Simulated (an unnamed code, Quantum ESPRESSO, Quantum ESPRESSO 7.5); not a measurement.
## Work function of Fe(110), 5 layers

Wanted: work functions and the surface dipole of Fe(110), 5 layers at several levels, with their cost.

Calculated with Quantum ESPRESSO 7.5; plane-wave DFT, PBE, GBRV ultrasoft pseudopotentials (geometry and cross-check by the unnamed code with PAW datasets; geometry under PBE).

Experimental background.

For Fe (clean (110) face), “Anisotropic work function of elemental crystals” (2019, arxiv:1902.07811) quotes earlier work: work function (clean (110) face) 5.12 eV.

**1. Set-up**

The cell holds 5 atoms: 5 Fe. Cell: a = 2.485 Å, b = 2.485 Å, c = 24.118 Å, α = 90.0°, β = 90.0°, γ = 70.5°. It derives from Fe. Vacuum lies along c.

**2. Relaxation with the unnamed code**

The geometry comes first, from a plane-wave PAW code, so that the later runs on this slab share one structure.

Contents of input.yaml:

```yaml
crystal:
  lattice:
    - [2.029396462, -1.435, 0.0]
    - [2.029396462, 1.435, 0.0]
    - [0.0, 0.0, 24.117585848]
  atoms:
    - { symbol: Fe, position: [0.0, 0.0, 0.331708159], spin: 2.5 }
    - { symbol: Fe, position: [0.5, 0.5, 0.4158540795], spin: 2.5 }
    - { symbol: Fe, position: [0.0, 0.0, 0.5], spin: 2.5 }
    - { symbol: Fe, position: [0.5, 0.5, 0.5841459205], spin: 2.5 }
    - { symbol: Fe, position: [0.0, 0.0, 0.668291841], spin: 2.5 }
magnetization:
  spin_polarized: true
kpoints:
  mp_grid: { grid: [12, 12, 1] }
hamiltonian:
  xc: pbe
scf:
  occupations: { method: fermi_dirac, width: 0.1 }
  convergence: { dr2_threshold: 1.0e-08 }
efield:
  axis: 3
  dipole_correction: true
  ramp_position: 0.97
  ramp_width: 0.04
relax:
  f_tol: 0.01
  constraints: [{ sites: [2] }]
output:
  write_potential: true
  write_density: true
  volumetric_format: npy
```

Run with:

```console
dft run input.yaml --threads 4 --pin off --max-ram 8192MiB --backend cpu --events-out ev --progress --plain --runs-dir out
```

Numbers of over 12 decimals in the logs are rounded to 6 here.

Output:

```text
Engine: dft, aarch64-unknown-linux-gnu
Pseudopotentials: kind: paw
Pseudopotential: Fe, paw, valence charge 16, recommended cutoff 420 eV (normal), Fe.paw
Functional definition: PBE
  parameter kappa = 0.804
  parameter beta = 0.066725
  exchange = pbe_x(kappa = kappa, mu = beta*pi^2/3)
  correlation = pbe_c(beta = beta)
Crystal: 5 atoms, lattice volume = 140.470 Å³
Basis set: ecut = 420 eV, 2715 PW (Γ), exchange–correlation on 36×36×324 points (8 copies of the dense FFT grid, shifted against one another)
Bands: 56, of which v1, the nominal top of the filled ones, is band 40 counted from 1 (39 counted from 0)
Symmetry: 4 space group operations
k-points: 43 of 144
Non-local potential: Fe, projectors of the file, l = 0: 3, l = 1: 2, l = 2: 3, l = 3: 1
PAW form: soft (Blöchl's): semilocal exchange-correlation on the pseudo side does not see the compensation charge
PAW one-centre angular grid: Fe, 590 points (default); XC on 64 Gauss nodes
Initial density: superposition of atomic densities (neutral atoms: chi_scale 0, normalization atom)
Starting moments: Σ|m| = 12.5 μB on 5 of 5 sites
Initial wavefunctions: pseudopotential atomic-orbital guess
Functional: x = pbe(κ = 0.804, μ = 0.219515), c = pbe(β = 0.066725)
SCF iter   1: F=—  HF=-22399.872077 eV  |F-HF|=—  |Δ(HF+E_count)|=         —  Δρ=4.76e-2 (↑1.93e-2 ↓4.76e-2)  dr2=1.15e1  dr2_m=5.86e-1  M=12.012 μB ∫|m|=12.151 μB  β_m=1.00  ethr=3.10e-3  p=-0.000 e·Å  D=-1.31e-5 V/Å  ΔV_dip=0.00 eV  dr2_dipole=1.76e-7  V_vac-E_F(+/−)=7.64/7.64 eV  ⟨swp⟩=10.3  Hψ=23754  notcnv=0  defer=79
Mixer restart at iter 1: flushing history
efield: sawtooth ramp at fractional position 0.9700 (set: `efield.ramp_position`, or a place that a band, a saddle search or an elastic batch's reference lends), width 0.0400; the density the first Hamiltonian is built on has a dipole p = -0.000 e·Å; the dipole correction subtracts the counter field D = -1.31e-5 V/Å, which shifts the + side's vacuum level by +0.00 eV against the − side's; the planar-averaged density in the ramp window peaks in size at 1.4e-5 e/Å³
preconditioner: auto → LDOS  [metal: Δε(μ)=0.009 eV  Ē_g=6.766 eV  σ=0.100 eV  W_gap=0.02  n_scr=18 (ndim 8)  ℏωp=19.8 eV  f_vac=0.518  D(μ)=6.15/eV (n_scr^D=48)]
spin=Collinear: LDOS preconditioning applied to the charge; magnetization (m = ρ↑ − ρ↓) channel mixes plain (no charge-response kernel on spin).
SCF iter   2: F=—  HF=-22398.188438 eV  |F-HF|=—  |Δ(HF+E_count)|=    1.68e0  Δρ=1.36e-2 (↑1.36e-2 ↓9.93e-3)  dr2=1.22e0  dr2_m=9.55e-2  M=12.026 μB ∫|m|=12.418 μB  β_m=0.33  ethr=3.10e-3  p=-0.000 e·Å  D=-6.04e-5 V/Å  ΔV_dip=0.00 eV  dr2_dipole=6.44e-6  V_vac-E_F(+/−)=6.45/6.45 eV  ⟨swp⟩=3.0  Hψ=9189  notcnv=0  defer=229
density mixer auto → msr1: a metal under ldos (density of states about μ 2.94 of a free-electron gas's, 18 screened modes)
SCF iter   3: F=—  HF=-22399.399013 eV  |F-HF|=—  |Δ(HF+E_count)|=    1.21e0  Δρ=6.64e-3 (↑6.64e-3 ↓4.65e-3)  dr2=1.58e-1  dr2_m=2.16e-2  M=11.969 μB ∫|m|=12.441 μB  β_m=0.46  ethr=1.53e-3  p=-0.000 e·Å  D=-1.89e-5 V/Å  ΔV_dip=0.00 eV  dr2_dipole=3.44e-6  V_vac-E_F(+/−)=5.75/5.75 eV  ⟨swp⟩=2.9  Hψ=7754  notcnv=0  defer=227
SCF iter   4: F=—  HF=-22400.413019 eV  |F-HF|=—  |Δ(HF+E_count)|=         —  Δρ=9.15e-3 (↑9.15e-3 ↓5.22e-3)  dr2=4.29e-2  dr2_m=6.10e-2  M=12.237 μB ∫|m|=12.774 μB  β_m=0.46  ethr=1.97e-4  p=0.000 e·Å  D=2.43e-5 V/Å  ΔV_dip=-0.00 eV  dr2_dipole=5.61e-8  V_vac-E_F(+/−)=5.11/5.11 eV  ⟨swp⟩=3.4  Hψ=10339  notcnv=0  defer=236
SCF iter   5: F=—  HF=-22400.621860 eV  |F-HF|=—  |Δ(HF+E_count)|=   2.09e-1  Δρ=5.14e-3 (↑5.14e-3 ↓3.20e-3)  dr2=1.48e-2  dr2_m=2.05e-2  M=12.259 μB ∫|m|=12.808 μB  β_m=0.73  ethr=5.36e-5  p=0.000 e·Å  D=3.44e-5 V/Å  ΔV_dip=-0.00 eV  dr2_dipole=6.42e-7  V_vac-E_F(+/−)=4.92/4.92 eV  ⟨swp⟩=2.7  Hψ=9382  notcnv=0  defer=248
SCF iter   6: F=—  HF=-22400.676375 eV  |F-HF|=—  |Δ(HF+E_count)|=   5.45e-2  Δρ=1.59e-3 (↑1.59e-3 ↓7.23e-4)  dr2=5.55e-3  dr2_m=1.58e-3  M=12.335 μB ∫|m|=12.895 μB  β_m=0.82  ethr=1.85e-5  p=-0.000 e·Å  D=-1.75e-5 V/Å  ΔV_dip=0.00 eV  dr2_dipole=1.03e-6  V_vac-E_F(+/−)=4.79/4.79 eV  ⟨swp⟩=2.8  Hψ=9901  notcnv=0  defer=256
SCF iter   7: F=—  HF=-22400.675866 eV  |F-HF|=—  |Δ(HF+E_count)|=   5.09e-4  Δρ=1.59e-3 (↑1.59e-3 ↓5.04e-4)  dr2=4.12e-3  dr2_m=4.94e-4  M=12.312 μB ∫|m|=12.880 μB  β_m=0.64  ethr=6.94e-6  p=0.000 e·Å  D=1.53e-5 V/Å  ΔV_dip=-0.00 eV  dr2_dipole=1.33e-6  V_vac-E_F(+/−)=4.73/4.73 eV  ⟨swp⟩=2.1  Hψ=8714  notcnv=0  defer=255
SCF iter   8: F=—  HF=-22400.675792 eV  |F-HF|=—  |Δ(HF+E_count)|=   7.45e-5  Δρ=2.88e-4 (↑2.88e-4 ↓1.62e-4)  dr2=1.64e-4  dr2_m=1.77e-5  M=12.322 μB ∫|m|=12.890 μB  β_m=0.60  ethr=5.15e-6  p=0.000 e·Å  D=2.19e-6 V/Å  ΔV_dip=-0.00 eV  dr2_dipole=1.68e-7  V_vac-E_F(+/−)=4.74/4.74 eV  ⟨swp⟩=2.3  Hψ=7887  notcnv=0  defer=255
SCF iter   9: F=—  HF=-22400.675969 eV  |F-HF|=—  |Δ(HF+E_count)|=   1.77e-4  Δρ=9.33e-5 (↑9.33e-5 ↓8.09e-5)  dr2=1.97e-5  dr2_m=4.24e-6  M=12.323 μB ∫|m|=12.890 μB  β_m=0.80  ethr=2.05e-7  p=-0.000 e·Å  D=-1.92e-6 V/Å  ΔV_dip=0.00 eV  dr2_dipole=2.57e-9  V_vac-E_F(+/−)=4.74/4.74 eV  ⟨swp⟩=3.0  Hψ=8816  notcnv=0  defer=255
SCF iter  10: F=—  HF=-22400.676026 eV  |F-HF|=—  |Δ(HF+E_count)|=   5.71e-5  Δρ=5.74e-5 (↑5.74e-5 ↓4.13e-5)  dr2=2.77e-6  dr2_m=2.53e-6  M=12.325 μB ∫|m|=12.892 μB  β_m=0.83  ethr=2.46e-8  p=-0.000 e·Å  D=-4.77e-6 V/Å  ΔV_dip=0.00 eV  dr2_dipole=2.22e-9  V_vac-E_F(+/−)=4.74/4.74 eV  ⟨swp⟩=3.0  Hψ=9200  notcnv=0  defer=255
SCF iter  11: F=—  HF=-22400.676027 eV  |F-HF|=—  |Δ(HF+E_count)|=   3.03e-7  Δρ=4.44e-5 (↑4.44e-5 ↓2.35e-5)  dr2=4.25e-6  dr2_m=2.33e-7  M=12.324 μB ∫|m|=12.891 μB  β_m=0.66  ethr=3.46e-9  p=-0.000 e·Å  D=-4.41e-6 V/Å  ΔV_dip=0.00 eV  dr2_dipole=1.31e-8  V_vac-E_F(+/−)=4.74/4.74 eV  ⟨swp⟩=2.5  Hψ=8764  notcnv=0  defer=255
SCF iter  12: F=—  HF=-22400.676026 eV  |F-HF|=—  |Δ(HF+E_count)|=   5.36e-7  Δρ=7.64e-6 (↑7.64e-6 ↓6.56e-6)  dr2=3.87e-7  dr2_m=9.49e-9  M=12.325 μB ∫|m|=12.892 μB  β_m=0.76  ethr=3.46e-9  p=-0.000 e·Å  D=-5.70e-6 V/Å  ΔV_dip=0.00 eV  dr2_dipole=7.62e-11  V_vac-E_F(+/−)=4.74/4.74 eV  ⟨swp⟩=2.5  Hψ=7960  notcnv=0  defer=255
SCF iter  13: F=—  HF=-22400.676026 eV  |F-HF|=—  |Δ(HF+E_count)|=   1.05e-7  Δρ=4.63e-6 (↑4.63e-6 ↓2.65e-6)  dr2=5.89e-8  dr2_m=3.31e-9  M=12.325 μB ∫|m|=12.892 μB  β_m=0.67  ethr=4.84e-10  p=-0.000 e·Å  D=-5.37e-6 V/Å  ΔV_dip=0.00 eV  dr2_dipole=2.91e-11  V_vac-E_F(+/−)=4.74/4.74 eV  ⟨swp⟩=2.2  Hψ=6815  notcnv=0  defer=255
[...]
spin=Collinear: LDOS preconditioning applied to the charge; magnetization (m = ρ↑ − ρ↓) channel mixes plain (no charge-response kernel on spin).
SCF iter   2: F=—  HF=-22400.697963 eV  |F-HF|=—  |Δ(HF+E_count)|=   5.25e-3  Δρ=1.58e-3 (↑1.58e-3 ↓1.48e-3)  dr2=2.40e-2  dr2_m=4.62e-4  M=12.104 μB ∫|m|=12.635 μB  β_m=0.32  ethr=1.54e-4  p=0.000 e·Å  D=1.87e-5 V/Å  ΔV_dip=-0.00 eV  dr2_dipole=1.79e-7  V_vac-E_F(+/−)=4.67/4.67 eV  ⟨swp⟩=2.0  Hψ=7407  notcnv=0  defer=246
density mixer auto → msr1: a metal under ldos (density of states about μ 2.78 of a free-electron gas's, 18 screened modes)
SCF iter   3: F=—  HF=-22400.697441 eV  |F-HF|=—  |Δ(HF+E_count)|=   5.22e-4  Δρ=1.39e-3 (↑1.39e-3 ↓6.63e-4)  dr2=3.28e-3  dr2_m=9.24e-4  M=12.078 μB ∫|m|=12.609 μB  β_m=0.57  ethr=3.00e-5  p=0.000 e·Å  D=1.64e-5 V/Å  ΔV_dip=-0.00 eV  dr2_dipole=1.03e-7  V_vac-E_F(+/−)=4.66/4.66 eV  ⟨swp⟩=1.9  Hψ=5393  notcnv=0  defer=258
SCF iter   4: F=—  HF=-22400.699057 eV  |F-HF|=—  |Δ(HF+E_count)|=   1.62e-3  Δρ=7.98e-4 (↑7.98e-4 ↓4.51e-4)  dr2=1.64e-3  dr2_m=2.70e-4  M=12.062 μB ∫|m|=12.591 μB  β_m=0.52  ethr=4.11e-6  p=0.000 e·Å  D=1.25e-5 V/Å  ΔV_dip=-0.00 eV  dr2_dipole=5.39e-8  V_vac-E_F(+/−)=4.69/4.69 eV  ⟨swp⟩=2.1  Hψ=7006  notcnv=0  defer=259
SCF iter   5: F=—  HF=-22400.698930 eV  |F-HF|=—  |Δ(HF+E_count)|=   1.27e-4  Δρ=3.46e-4 (↑3.46e-4 ↓1.56e-4)  dr2=1.23e-4  dr2_m=6.26e-5  M=12.057 μB ∫|m|=12.585 μB  β_m=0.58  ethr=2.05e-6  p=0.000 e·Å  D=8.56e-6 V/Å  ΔV_dip=-0.00 eV  dr2_dipole=1.45e-8  V_vac-E_F(+/−)=4.70/4.70 eV  ⟨swp⟩=2.2  Hψ=7357  notcnv=0  defer=260
SCF iter   6: F=—  HF=-22400.698918 eV  |F-HF|=—  |Δ(HF+E_count)|=   1.23e-5  Δρ=9.03e-5 (↑9.03e-5 ↓7.31e-5)  dr2=2.30e-5  dr2_m=1.73e-6  M=12.059 μB ∫|m|=12.587 μB  β_m=0.50  ethr=1.54e-7  p=0.000 e·Å  D=3.52e-6 V/Å  ΔV_dip=-0.00 eV  dr2_dipole=2.17e-13  V_vac-E_F(+/−)=4.71/4.71 eV  ⟨swp⟩=2.8  Hψ=8073  notcnv=0  defer=259
SCF iter   7: F=—  HF=-22400.698916 eV  |F-HF|=—  |Δ(HF+E_count)|=   1.91e-6  Δρ=4.40e-5 (↑4.40e-5 ↓2.68e-5)  dr2=3.12e-6  dr2_m=1.31e-6  M=12.057 μB ∫|m|=12.585 μB  β_m=0.53  ethr=2.88e-8  p=0.000 e·Å  D=3.23e-6 V/Å  ΔV_dip=-0.00 eV  dr2_dipole=2.16e-12  V_vac-E_F(+/−)=4.72/4.72 eV  ⟨swp⟩=2.4  Hψ=7179  notcnv=0  defer=259
SCF iter   8: F=—  HF=-22400.698917 eV  |F-HF|=—  |Δ(HF+E_count)|=   1.22e-6  Δρ=1.62e-5 (↑1.62e-5 ↓1.41e-5)  dr2=7.23e-7  dr2_m=1.94e-7  M=12.057 μB ∫|m|=12.585 μB  β_m=0.65  ethr=3.90e-9  p=0.000 e·Å  D=2.45e-6 V/Å  ΔV_dip=-0.00 eV  dr2_dipole=1.44e-11  V_vac-E_F(+/−)=4.72/4.72 eV  ⟨swp⟩=2.3  Hψ=6869  notcnv=0  defer=259
SCF iter   9: F=—  HF=-22400.698917 eV  |F-HF|=—  |Δ(HF+E_count)|=   5.52e-7  Δρ=1.58e-5 (↑1.58e-5 ↓5.56e-6)  dr2=6.91e-7  dr2_m=4.57e-8  M=12.056 μB ∫|m|=12.584 μB  β_m=0.62  ethr=9.04e-10  p=0.000 e·Å  D=1.89e-6 V/Å  ΔV_dip=-0.00 eV  dr2_dipole=1.98e-12  V_vac-E_F(+/−)=4.72/4.72 eV  ⟨swp⟩=2.9  Hψ=8623  notcnv=0  defer=259
SCF iter  10: F=—  HF=-22400.698917 eV  |F-HF|=—  |Δ(HF+E_count)|=   6.64e-9  Δρ=4.22e-6 (↑4.22e-6 ↓2.64e-6)  dr2=1.11e-7  dr2_m=2.07e-9  M=12.056 μB ∫|m|=12.584 μB  β_m=0.70  ethr=8.63e-10  p=0.000 e·Å  D=1.80e-6 V/Å  ΔV_dip=-0.00 eV  dr2_dipole=6.99e-12  V_vac-E_F(+/−)=4.72/4.72 eV  ⟨swp⟩=2.1  Hψ=6166  notcnv=0  defer=259
SCF iter  11: F=—  HF=-22400.698918 eV  |F-HF|=—  |Δ(HF+E_count)|=   1.84e-8  Δρ=9.91e-7 (↑9.91e-7 ↓8.82e-7)  dr2=5.41e-9  dr2_m=1.15e-10  M=12.056 μB ∫|m|=12.584 μB  β_m=0.66  ethr=1.38e-10  p=0.000 e·Å  D=1.74e-6 V/Å  ΔV_dip=-0.00 eV  dr2_dipole=2.34e-12  V_vac-E_F(+/−)=4.72/4.72 eV  ⟨swp⟩=2.3  Hψ=6679  notcnv=0  defer=259
SCF iter  12: F=-22400.698918 eV  HF=-22400.698918 eV  |F-HF|=1.28e-9  |Δ(HF+E_count)|=  3.13e-10  Δρ=5.24e-7 (↑5.16e-7 ↓5.24e-7)  dr2=1.82e-9  dr2_m=2.58e-11  M=12.056 μB ∫|m|=12.584 μB  ethr=6.76e-12  p=0.000 e·Å  D=1.84e-6 V/Å  ΔV_dip=-0.00 eV  dr2_dipole=7.71e-11  V_vac-E_F(+/−)=4.72/4.72 eV  ⟨swp⟩=6.5  Hψ=27971  notcnv=0
SCF 3 converged in 12 iterations: F = -22400.698918 eV  dr2 = 1.82e-9
relax step   3: F+E_penalty+E_count = -22400.69891751 eV  Δ(F+E_penalty+E_count) = -7.116e-3 eV  max|allowed force component| = 8.080e-3 eV/Å  Δτ_max = 0.0581 Å  (12 SCF iters, accepted)
NSCF: frozen V_eff on 43 k-points
the band table was solved once a step of the walk had ended and its energy, with any forces and stress, was formed, with the checks that follow a solve (25233 applications of the Hamiltonian). They found nothing against the state; the energy, forces and stress were not computed again (output.eigenvalues in the input reference)
WARN: The output density's exchange-correlation potential varies sharply where the density is thin. Do not read a vacuum level from v_tot or v_xc, or from such a field of the output density. On a cell that repeats whose density bears no net charge and no dipole along the vacuum's axis use v_es (v_loc + v_h of the components); under efield.dipole_correction with no amplitude use v_es + v_field, which holds any externa [...]
SCF converged after 12 iterations
Magnetization: 12.0561 μB (46.0281 up, 33.9719 down)
Absolute magnetization: 12.5844 μB (∫|ρ↑−ρ↓|, with the PAW one-centre terms)
Spin contamination: 0.2198 ħ² per cell (⟨S²⟩ above its minimum at these occupations)
Per-site moments (μB) at R_I (Å): [(2.598657, 1.005604), (2.322606, 1.005604), (2.255867, 1.010714), (2.322607, 1.005604), (2.598660, 1.005604)]
Free energy (F): -22400.698918 eV
Harris-Foulkes:  -22400.698918 eV  (|F-HF|=1.28e-9)
Internal energy: -22400.513698 eV  (E = F + TS)
E sigma→0 (E₀):  -22400.606308 eV
Entropy (-TS):   -0.185219 eV (-37.044 meV/atom)
Fermi energy:    4.822785 eV
Dipole field:    D = 0.000016 V/Å  (p = 0.000012 e·Å, saw-weighted, corrected)
Work function:   Φ+ = 4.7232 eV   Φ− = 4.7236 eV
Levels:          The Fermi level and band energies are counted from a zero that moves with the ramp; work functions are not
--- Per-component energies (eV) ---
  E_band       = -2148.785417
  E_kinetic    = 1746.399444
  E_local      = -152148.293314  (includes V_loc(G=0)·N_el)
  E_nonlocal   = 1101.823531
  E_hartree    = 74704.288337
  E_xc         = -585.054948
  E_vxc        = -753.007483  (∫ρ·V_xc dr)
  E_paw        = -6837.516208  (= ΣΔE_a)
  E_vpaw       = -1504.293406  (= ΣTr[D̂ρ^β])
  E_aug_tail   = 0.004065  (compensation charges beyond the density's cutoff)
  E_efield     = 0.000000  (sawtooth field / dipole correction)
  E_vefield    = -0.000307  (∫n·V_field dr)
  E_ewald      = 59617.835395
  E_smearing   = -0.185219  (= −TS)
  E_closure    = 0.000000  (closes the sum)
  Σ components = -22400.698918   (vs F -22400.698918, Δ=0.00e0)
--- Forces (eV/Å), atoms counted from 1 ---
  atom   1  Fe     0.00000000     0.00000000    -0.00807981
  atom   2  Fe     0.00000000     0.00000000    -0.00313484
  atom   3  Fe     0.00000000     0.00000000    -0.00000177
  atom   4  Fe     0.00000000     0.00000000     0.00314405
  atom   5  Fe     0.00000000     0.00000000     0.00806829
  max |Σ_I F_I| component: 4.08e-6 eV/Å
--- Band table (eV; the first three rows and the last of 86) ---
  k-point 0 ↑: bands = [... 36 lower, 3.5185, 3.5371, 3.6511, 3.6688, 3.6689, 3.6746, 3.6975, 3.7021, ... 12 higher]
  k-point 1 ↑: bands = [... 36 lower, 3.4247, 3.4668, 3.5098, 3.5312, 3.5717, 3.6465, 3.6838, 3.7381, ... 12 higher]
  k-point 2 ↑: bands = [... 36 lower, 3.1801, 3.3872, 3.4595, 3.5070, 3.5573, 3.6405, 3.6531, 3.7384, ... 12 higher]
  k-point 42 ↓: bands = [... 36 lower, 6.3788, 6.4257, 6.4618, 6.9774, 6.9897, 7.1478, 7.2521, 7.3551, ... 12 higher]
--- Relaxed structure (3 steps of the walk, 3 accepted, 0 SCFs on fresh bases) ---
  F+E_penalty+E_count = -22400.69891751 eV   max|allowed force component| = 8.080e-3 eV/Å
  atoms:
    - { symbol: Fe, position: [0.0, 0.0, 0.335939] }
    - { symbol: Fe, position: [0.5, 0.5, 0.417652] }
    - { symbol: Fe, position: [0.0, 0.0, 0.500000] }
    - { symbol: Fe, position: [0.5, 0.5, 0.582348] }
    - { symbol: Fe, position: [0.0, 0.0, 0.664061] }
```

Run time: 67 s. Hardware: 4 threads of Arm Neoverse V2, shared host; peak memory 0.78 GiB.

Step by step:

| step | energy less that of the first step (eV) | largest force component (eV/Å) |
| --- | --- | --- |
| 1 | 0.0000 | 0.2584 |
| 2 | -0.0158 | 0.1464 |
| 3 | -0.0229 | 0.0081 |

Forces are held to the 4 operations that the run works with; a distortion that breaks them can't arise in this run.

The atoms that moved most (Å):

| atom | dx | dy | dz | length |
| --- | --- | --- | --- | --- |
| Fe1 | 0.000 | 0.000 | 0.102 | 0.102 |
| Fe5 | 0.000 | 0.000 | -0.102 | 0.102 |
| Fe4 | 0.000 | 0.000 | -0.043 | 0.043 |
| Fe2 | 0.000 | 0.000 | 0.043 | 0.043 |

Final coordinates:

```xyz
5
Lattice="2.0294 -1.4350 0.0000 2.0294 1.4350 0.0000 0.0000 0.0000 24.1176" Properties=species:S:1:pos:R:3
Fe    0.0000    0.0000    8.1020
Fe    2.0294    0.0000   10.0728
Fe    0.0000    0.0000   12.0588
Fe    2.0294    0.0000   14.0448
Fe    0.0000    0.0000   16.0156
```

The relaxation lowers the energy by 5 meV an atom. Held were the atoms numbered 3; the forces quoted are those on the free ones.

Numbers from this step:

| Quantity | Value |
| --- | --- |
| free energy | -22400.6989 eV |
| energy at zero smearing | -22400.6063 eV |
| smearing term TS | 0.1852 eV |
| Fermi energy | 4.823 eV |
| magnetization | 12.06 μB |
| absolute magnetization | 12.58 μB |
| site moments | 2.599, 2.323, 2.256, 2.323, 2.599 μB |
| symmetry operations | 4 |
| work function of the upper face | 4.723 eV |
| work function of the lower face | 4.724 eV |
| dipole along the normal | 1.24e-5 e·Å |

(Continued in part 2 of 6.)

[Logs are printed without paths, hosts, clocks, repeated set-up lines and the standing remarks that a program may print on its own settings, such as how far it seeks lower states.]

[Hosts, paths, dates, database ids (printed as entryN), source tags and the programs' standing remarks are cut or masked in the printed files.]

[Maps of the electrostatic potential energy from the unnamed code leave out the sawtooth potential of an applied field or a dipole correction, so their vacuum need not be flat; planar profiles and work functions include it.]
